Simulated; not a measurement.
# Charge state −1 of C_O in MgO (Fm-3m), part 2 of 2

Wanted: the geometry of C_O at charge −1 in MgO (Fm-3m), and the states that it brings. We take a cell of 54 host atoms with 1 O taken out and 1 C put in.

Plane-wave PAW DFT, r2SCAN; relaxation and single points of a defect supercell at fixed charge in a uniform background.

So far: The structure; Relaxation, r2SCAN.

## 3. Levels and charges at this geometry

Level of this step: plane-wave PAW DFT, r2SCAN; single point of a charged defect supercell on the structure relaxed with r2SCAN; PAW set soft_1.

The relaxed structure is kept and the sampling changed to a 2×2×2 shifted mesh. This run also reports how far each state near the gap is spread, and the spin density at the nuclei.

The sampling is now a 2×2×2 shifted mesh.

qm1_M1.point/input.yaml

```yaml
crystal:
  checkpoint: "../qm1_M1.relax.run"
  host: checkpoint
total_charge: -1
basis:
  ecutwfc: 500
  xc_grid: 2
hamiltonian:
  xc: r2scan
  pseudopotentials: { kind: paw, paw: { folder: soft_1 } }
kpoints:
  mp_grid: { grid: [2, 2, 2], shift: [0.5, 0.5, 0.5] }
magnetization:
  spin_polarized: true
  initial_magnetization: 1
  spin_locking: { lock_magnetization: hard }
scf:
  occupations: { method: fermi_dirac, width: 0.01 }
  max_iter: 80
output:
  forces: true
  eigenvalues: true
  charged_corrections:
    epsilon: 3.24
    static_epsilon: 10.37
    defect_position: [0.5, 0.5, 0.5]
  eigenstates: { localisation: true }
  populations: true
  efg: {}
  band_densities: [{ bands: [v1, v1] }, { bands: [c1, c1] }]
  write_density: true
  write_potential: true
  volumetric_format: npy
  elf: true
checkpoint:
  read: "../qm1_M1.relax.run"
  write: "../qm1_M1.point.run"
  compress: false
  write_wavefunctions: false
  write_every: 100000
```

The run is started by

```bash
> dft run input.yaml --threads 4 --pin off --max-ram 15073MiB --backend cpu --events-out ev --progress --plain --runs-dir out
```

Numbers of over 12 decimals in the logs are rounded to 6 here.

Output:

```text
[...]
crystal.checkpoint: the structure is that of <dir>, a `relax` run, at its step 8: its result, under r2scan at a charge of -1 e; 54 atoms read, 0 with a starting moment; crystal.structure_sha256 for this input is
[...]
Crystal: 54 atoms, lattice volume = 502.776 Å³
Basis set: ecut = 500 eV, 12675 PW (Γ), exchange–correlation on 144×144×144 points (8 copies of the dense FFT grid, shifted against one another)
Bands: 270, of which v1, the nominal top of the filled ones, is band 216 counted from 1 (215 counted from 0)
Symmetry: 1 space group operations
[...]
k-points: 4 of 8 (time reversal used)
[...]
Stability of the state it starts from, as read at its close in the collinear treatment: not read, because the mixer in use, unlike msr1, does not test its closes by its own steps (another_mixer); its run was given moments
Starting moments: Σ|m| = 1 μB on 54 of 54 sites; this step starts from the density that it was given
[...]
SCF iter  12: F=-67119.791403 eV  HF=-67119.791403 eV  |F-HF|=4.38e-9  |Δ(HF+E_count)|=   2.90e-8  Δρ=1.31e-6 (↑1.20e-6 ↓1.31e-6)  dr2=1.51e-8  dr2_τ=2.72e-10  dr2_m=6.93e-10  M=1.000 μB ∫|m|=1.166 μB  ethr=9.68e-12  ⟨swp⟩=8.2  Hψ=11681  notcnv=0
SCF 1 converged in 12 iterations: F = -67119.791403 eV  dr2 = 1.51e-8
[...]
this state was not tested for a lower state beside it, because the mixer in use, unlike msr1, does not test its closes by its own steps (another_mixer; see scf.mixing.algorithm and scf.lower_state_search)
SCF converged after 12 iterations
Magnetization: 1.0000 μB (216.0000 up, 215.0000 down)
Absolute magnetization: 1.1586 μB (∫|ρ↑−ρ↓|, with the PAW one-centre terms)
[...]
Per-site moments (μB) at R_I (Å): [(-9.075979431000925e-6, 0.865542), (0.000369986, 0.865623), (-5.409901472553028e-5, 0.845236), [... 51 left out ...]
Free energy (F): -67119.791403 eV
[...]
Internal energy: -67119.791403 eV  (E = F + TS)
E sigma→0 (E₀):  -67119.791403 eV
Fermi energy:    10.996912 (↑ 12.088636, ↓ 10.996912) eV
[...]
--- Forces (eV/Å), atoms counted from 1 ---
  atom   1  Mg     0.00184862    -0.00021396     0.00055818
  atom   2  O      0.00522624     0.00415580    -0.00571605
  [... 21 atoms left out ...]
  atom  24  O     -0.00636784     0.00563294     0.02112516
  [... 3 atoms left out ...]
  atom  28  C     -0.00068340    -0.00121786    -0.00080439
  atom  29  Mg     0.02208632     0.01929980    -0.01135996
  [... 2 atoms left out ...]
  atom  32  O      0.00702683    -0.00610742    -0.02033616
  atom  33  Mg     0.04401830    -0.02792552     0.01503878
  [... 1 atom left out ...]
  atom  35  Mg     0.03480514    -0.04364716    -0.01245420
  [... 8 atoms left out ...]
  atom  44  O     -0.00621158     0.00846134    -0.02022320
  atom  45  Mg    -0.03268281     0.04274913     0.01444820
  [... 1 atom left out ...]
  atom  47  Mg    -0.04249709     0.02409330    -0.01248642
  [... 3 atoms left out ...]
  atom  51  Mg    -0.02074288    -0.01973634     0.01220652
  [... 3 atoms left out ...]
  max |Σ_I F_I| component: 5.55e-2 eV/Å
--- PAW observables at the nuclei: V_zz in 10²¹ V/m², potentials from the cell's mean, atoms counted from 1 ---
  [... 46 lines on atoms farther from the defect left out ...]
  atom  24  O  V_zz =    -0.530277   η = 0.2056   by run symmetry: allowed
            electrostatic potential = -624.332705 V   contact ρ = 2153.560567 e/Å³   contact ρ_s (e/Å³): all electrons +0.172172, valence +0.213607
  [... 6 lines on atoms farther from the defect left out ...]
  atom  28  C  V_zz =    +6.464908   η = 0.0095   by run symmetry: allowed
[...]
atom  29  Mg V_zz =    -1.936057   η = 0.1019   by run symmetry: allowed
[...]
atom  32  O  V_zz =    -0.528629   η = 0.2017   by run symmetry: allowed
[...]
atom  33  Mg V_zz =    -2.152195   η = 0.0970   by run symmetry: allowed
[...]
atom  35  Mg V_zz =    -2.158182   η = 0.0963   by run symmetry: allowed
[...]
atom  44  O  V_zz =    -0.526500   η = 0.2062   by run symmetry: allowed
[...]
atom  45  Mg V_zz =    -2.158585   η = 0.0967   by run symmetry: allowed
[...]
atom  47  Mg V_zz =    -2.157688   η = 0.0964   by run symmetry: allowed
[...]
atom  51  Mg V_zz =    -1.935618   η = 0.1021   by run symmetry: allowed
[...]
--- Charged-cell corrections in eV (Makov–Payne, q = -1.000 e, ε = 3.240 of the electrons, 10.370 with the ions) ---
[...]
E_corr1          = +0.807157  (monopole, q²α_M/2εL)
  F Makov-Payne    = n/a  (the rows are of the electrons' constant alone; dft place-levels tells what screens the charge)
[...]
--- Band table (eV; the first three rows and the last of 8) ---
[...]
[... further k-points left out ...]
--- Löwdin populations: 54 sites ---
  site symbol       q [e]    m [muB]
     0     Mg      8.4386    -0.0000
     1      O      7.4303     0.0004
  [... 21 atoms left out ...]
    23      O      7.4230     0.0222
  [... 3 atoms left out ...]
    27      C      6.0637     0.8667
    28     Mg      8.4587     0.0017
  [... 2 atoms left out ...]
    31      O      7.4230     0.0222
    32     Mg      8.4614    -0.0002
  [... 1 atom left out ...]
    34     Mg      8.4614    -0.0002
  [... 8 atoms left out ...]
    43      O      7.4230     0.0223
    44     Mg      8.4614    -0.0002
  [... 1 atom left out ...]
    46     Mg      8.4614    -0.0002
  [... 3 atoms left out ...]
    50     Mg      8.4587     0.0017
  [... 3 atoms left out ...]
  spilling = 0.008817 (of n_electrons = 431.000000)
--- Band densities, each state counted as filled ---
  window                                       electrons  max residual (eV)  cut levels
  bands: [v1, v1]                    1.000000 + 1.000000             7.1e-5           0
  bands: [c1, c1]                    1.000000 + 1.000000             3.0e-4           0
```

Run time: 3.3 min. Hardware: 4 threads of Arm Neoverse V1, shared host; peak memory 3.9 GiB; 13 min of CPU time.

In the SCF lines HF is the Harris–Foulkes energy and dr2 the Hartree energy of the density residual, in eV; the loop may stop once dr2 is under the threshold and the program's other checks hold. Hψ counts applications of the Hamiltonian.

Under r2SCAN at a 2×2×2 shifted mesh the largest force component on this structure is 0.06 eV/Å.

From eigenstates.tsv, first k-point; energies on the run's zero. The participation number counts the atoms that a state is spread over, of 54; bands count from 0.

```csv
spin,band,energy (eV),occupation,participation,largest share on,share
down,209,7.278,1.00,23.1,O26,0.07
down,210,7.285,1.00,23.2,O54,0.07
down,211,7.520,1.00,28.3,O8,0.04
down,212,7.526,1.00,28.2,O52,0.05
down,213,10.336,1.00,2.9,C28,0.57
down,214,10.493,1.00,2.9,C28,0.57
down,215,11.745,0.00,3.0,C28,0.56
down,216,13.952,0.00,52.4,O14,0.02
down,217,15.833,0.00,52.4,O6,0.02
down,218,16.437,0.00,50.6,O2,0.03
down,219,16.484,0.00,49.7,O18,0.03
up,210,7.278,1.00,23.5,O54,0.07
up,211,7.497,1.00,27.8,O52,0.04
up,212,7.519,1.00,27.9,O52,0.05
up,213,9.285,1.00,3.0,C28,0.56
up,214,10.091,1.00,2.8,C28,0.58
up,215,10.242,1.00,2.9,C28,0.58
up,216,13.935,0.00,52.5,O14,0.02
up,217,15.820,0.00,52.4,O6,0.02
up,218,16.429,0.00,50.6,O2,0.03
up,219,16.474,0.00,49.9,O18,0.03
up,220,16.478,0.00,49.9,O6,0.04
```

Under r2SCAN at the first k-point of a 2×2×2 shifted mesh, the highest filled state is spin down, spread over 3 of 54 atoms, and the lowest empty one, 1.25 eV above it, is spin down, spread over 3 of 54 atoms.

Löwdin populations of the atoms near the centre, and their excess over far atoms of the same element, which can also hold differences between inequivalent host sites (the log counts sites from 0):

```csv
atom,distance from the centre (Å),electrons,excess
C28,0.01,6.064,-
Mg45,2.09,8.461,0.023
Mg47,2.10,8.461,0.023
Mg29,2.10,8.459,0.021
Mg33,2.11,8.461,0.023
Mg51,2.11,8.459,0.021
Mg35,2.11,8.461,0.023
O44,3.00,7.423,-0.006
```

The largest moments in the atoms' spheres: C28 0.49, O44 0.02, O12 0.02, O24 0.02, O32 0.02, O30 0.02 μB.

Contact couplings A = (2/3) μ0 ge μB gN μN ρs / (2S h), for each element's most abundant magnetic isotope:

```csv
atom,isotope,distance from the centre (Å),contact spin density (e/Å³),A (MHz)
C28,13C,0.01,0.212,35.4
O44,17O,3.00,0.172,-15.5
O12,17O,3.01,0.172,-15.5
O24,17O,3.00,0.172,-15.5
O32,17O,3.01,0.172,-15.5
O30,17O,3.02,0.141,-12.6
O26,17O,3.01,0.140,-12.6
Mg51,25Mg,2.11,0.262,-10.6
Mg29,25Mg,2.10,0.262,-10.6
Mg45,25Mg,2.09,0.165,-6.7
```

Spin density in the ac plane at fractional y = 0.500, through the centre, with atoms of O and C within 0.45 Å of it.

Ten even steps from '_' (-0.01 e/Å³) to '@' (0.44 e/Å³), each cell a mean:
```
__________________________________________________
__________________________________________________
__________________________________________________
________..______________..________________________
________....____________..________________________
__________________________________________________
__________________________________________________
__________________......__________________________
__________________::----::..______________________
__________________..==##++::______________________
____________________--@@@@--______________________
______________________::++--______________________
______________________..**%%--____________________
______________________..++@@##::__________________
________________________::====--..________________
__________________________..::::..________________
__________________________________________________
__________________________________________________
________________________..______________..________
________________________....____________..________
__________________________________________________
__________________________________________________
__________________________________________________
__________________________________________________
```
Columns run along a (8.9 Å), rows up along c (8.9 Å). Atoms in or near the plane, at fractional coordinates: O at (0.17, 0.17), O at (0.16, 0.50), O at (0.16, 0.84), O at (0.50, 0.16), C at (0.50, 0.50), O at (0.50, 0.84), O at (0.84, 0.16), O at (0.84, 0.50), O at (0.83, 0.84).

ELF in the ac plane at fractional y = 0.500, through the centre, with atoms of O and C within 0.45 Å of it. It is the smooth field of the valence electrons, not physical close to the nuclei.

Ten even steps from '0' (0.04) to '9' (0.87), each cell a mean:
```
1465300003664100025652000
3799851016898730048987400
2798885116987872048978840
1686488404884696127955872
0378689611687798304886885
0047998610268998401589985
0002676410013676200036774
0010021112321111000101221
1465200025776410014652000
3799840158888862037988410
3898884159965896127988850
1696487238961499415965883
0388688415994389722786895
1048998511698789730389996
1003677410157887620036774
0000122100012454210001221
1455300003542100013542000
2789851016888520037887400
2798885116988872048988840
1697488404885795127955872
0378679611786697204886885
1047999720278998301589986
0002677510025786200047874
0010023100110232000101221
```
Columns run along a (8.9 Å), rows up along c (8.9 Å). Atoms in or near the plane, at fractional coordinates: O at (0.17, 0.17), O at (0.16, 0.50), O at (0.16, 0.84), O at (0.50, 0.16), C at (0.50, 0.50), O at (0.50, 0.84), O at (0.84, 0.16), O at (0.84, 0.50), O at (0.83, 0.84).

Electrostatic potential energy in the ac plane at fractional y = 0.500, through the centre, with atoms of O and C within 0.45 Å of it. With pseudopotentials it is smooth inside the atoms' cores, unlike the true potential.

Values in eV, 13 rows by 16 columns, each cell a mean:
```
 11   9   7  10   9  10  10   6  10   9   9  11   8   9  10   9
 11  -6 -25  -7  10  10   6 -23 -18   7  10  10 -15 -22   1  10
 10   7 -16 -21   7  11  11  -6 -23  -4  11  10   1 -22 -15  10
 10  10  10   8  11  11  10  11   9  10  11   9  10   9   8  11
 11  10  11  10  10  11  11  10  11  10  10  11  10  11  10  10
 11  -4 -12   5  11  12   6 -15  -5  11  11  11  -6 -12   6  10
 11  -1 -27 -20   9  12  10 -19 -30  -2  12  12  -3 -28 -18  10
 10  10   4  -2  10  11  11   9  -3   4  12  11  11   3  -1  10
 10  10  11  10  10  10  11  11  11  10  11  11  11  11  10  10
 10   5  -1   9   9  10   9   1   7  11  10  11   3   3  10   9
 11  -2 -28 -18   9  11   6 -24 -24   4  11  11 -12 -28  -8  11
 10  10  -5 -15   6  10  10   0 -16  -2  11  10   7 -11 -12  10
 10  10  11  10  11  10  10  10  10  10  10  10  10  11  10  11
```
Columns run along a (8.9 Å; values clipped at the 3rd and 97th percentile), rows up along c (8.9 Å). Atoms in or near the plane, at fractional coordinates: O at (0.17, 0.17), O at (0.16, 0.50), O at (0.16, 0.84), O at (0.50, 0.16), C at (0.50, 0.50), O at (0.50, 0.84), O at (0.84, 0.16), O at (0.84, 0.50), O at (0.83, 0.84).

From the caveats of place-levels on the r2SCAN run of this state at a 2×2×2 shifted mesh, each cut to its opening words:

- charge −1 (1 μB): its alignment with the host at atomic sites is doubtful: the cell is too small to show whether the defect's potential has decayed: take a larger one
- charge −1 (1 μB): flagged: stability check not made

## 4. What came out

```json
{
 "charge": "−1",
 "total moment": "1.00 μB, locked in the input",
 "energy gained in the first finished relaxation of this state as set up": "1.21 eV, from the randomly displaced start",
 "largest displacement from the ideal sites": "0.07 Å",
 "neighbours of C28": "Mg 2.10, Mg 2.10, Mg 2.10, Mg 2.10, Mg 2.10, Mg 2.10 Å",
 "correction by place-levels, image charge and alignment (r2SCAN)": "0.25 eV",
 "move of C28 off its site": "0.00 Å",
 "highest filled state at the first k-point": "spin down, spread over 3 of 54 atoms",
 "lowest empty state at the first k-point": "1.25 eV above it, spin down, spread over 3 of 54 atoms",
 "largest moment in an atom's sphere": "0.49 μB on C28",
 "largest contact hyperfine coupling": "35 MHz (13C, C28)"
}
```

In words: At charge −1 the cell relaxes by 1.21 eV from its start (a figure that depends in part on that start) in its first finished relaxation; after the last one (r2SCAN) atoms stand up to 0.07 Å from the ideal sites; at the first k-point the highest filled state is spread over 3 of 54 atoms and the lowest empty one lies 1.25 eV above it. place-levels (r2SCAN) holds charge −1 at 1 μB, and puts (0/−1) at 3.06 eV and (−1/−2) at 4.34 eV above the valence top, with a gap of 5.68 eV. The energy fell by 1.210 eV from the randomly displaced start; against the sites as typed, O40 ends farthest off, by 0.07 Å, once the mean shift is taken out. Against a neutral run at the same places, place-levels reads the difference in charge as narrow (1.03 Å where it is widest against the cell, wide from 1.26 Å); the carrier so read can be that of either run. What this leaves open: the images are only 8.9 Å apart; r2SCAN makes the gap too small and tends to spread out bound carriers.

[Logs are printed without paths, hosts, clocks, repeated set-up lines and the standing remarks that a program may print on its own settings, such as how far it seeks lower states.]

[Hosts, paths, dates, database ids (printed as entryN), source tags and the programs' standing remarks are cut or masked in the printed files.]

[A defect's name tells the site on which it was built; relaxed atoms can leave that site.]

[For some hosts the program warned that the k-mesh of the response run may be too coarse for force constants and the static dielectric constant; such warnings are not shown here.]
